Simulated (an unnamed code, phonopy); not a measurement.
# LiH: free energy at 300 K against volume, fitted and tested on a withheld row

The database entry behind the starting cell differs from later determinations by our own check (the deuteride, about 0.2 % short), so it need not match the best structure at ambient conditions.

System: LiH, 1 Li and 1 H in the cell, space group Fm-3m. From the study “LiH (Fm-3m): thermal expansion from first principles”.

Method: DFT PBE+D3(BJ), scalar-relativistic, plane waves, PAW (unnamed code). Settings shared by all rows: 12×12×12 k-mesh, fixed occupations.

The table, with one value held back:

```csv
volume (Å³/atom),free energy at 300 K (meV/atom)
7.2882,?
7.3981,6.32
7.4882,5.16
7.6937,3.51
7.9048,3.12
8.1217,3.94
8.3445,5.91
```

**Question.** Choose a law, fit it, and give the withheld free energy at 300 K (volume = 7.2882 Å³/atom).

**Law.** Energy against volume follows the Birch–Murnaghan form, which is a polynomial in the Eulerian strain: third order, a cubic in t = (V/7.6937)^(−2/3) − 1. In symbols, E = c0 + c1 t + c2 t² + c3 t³, with free energy at 300 K in meV/atom.

**Fit.** Least squares on 6 rows gives c0 = 3.5096, c1 = 55.9625, c2 = 1908.05 and c3 = -351.179.

```csv
volume (Å³/atom),t,computed,fit,computed − fit
7.3981,0.026463,6.32,6.320,0.000
7.4882,0.018213,5.16,5.160,0.000
7.6937,0,3.51,3.510,0.000
7.9048,-0.017884,3.12,3.121,-0.001
8.1217,-0.035448,3.94,3.939,0.001
8.3445,-0.052695,5.91,5.910,0.000
```

The slope vanishes at t = -0.01461, so the minimum lies at V = 7.6937 × (1 + t)^(−3/2) = 7.865 Å³/atom. There B = V d²E/dV² = (4/9)(1 + t)² (d²E/dt²) / V = 33.8 GPa.

**Prediction.** At volume = 7.2882 Å³/atom, t = 0.036756, so the law predicts 8.127 meV/atom. The computed value is 8.13 meV/atom, within one unit of its last digit of the prediction. The row lies beyond the fitted rows, so this is an extrapolation. The miss is of the size of the rounding of the printed values.

Measured cost of this study's runs, whether or not they are used above (unnamed code, PBE+D3(BJ), LiH, 2 atoms, k-mesh 12×12×12), all on 4 threads of Arm Neoverse V1, shared host:

| run | cutoff | q-mesh | wall time |
| --- | --- | --- | --- |
| cell relaxation | 420 eV | – | 1.6 s |
| DFPT phonons and thermal expansion | 487.2 eV | 4×4×4 | 3.5 min |

[Logs are printed without paths, hosts, clocks, repeated set-up lines and the standing remarks that a program may print on its own settings, such as how far it seeks lower states.]

[Hosts, paths, dates, database ids (printed as entryN), source tags and the programs' standing remarks are cut or masked in the printed files.]

[A step with changed settings may run another functional than the one named; its input shows which.]
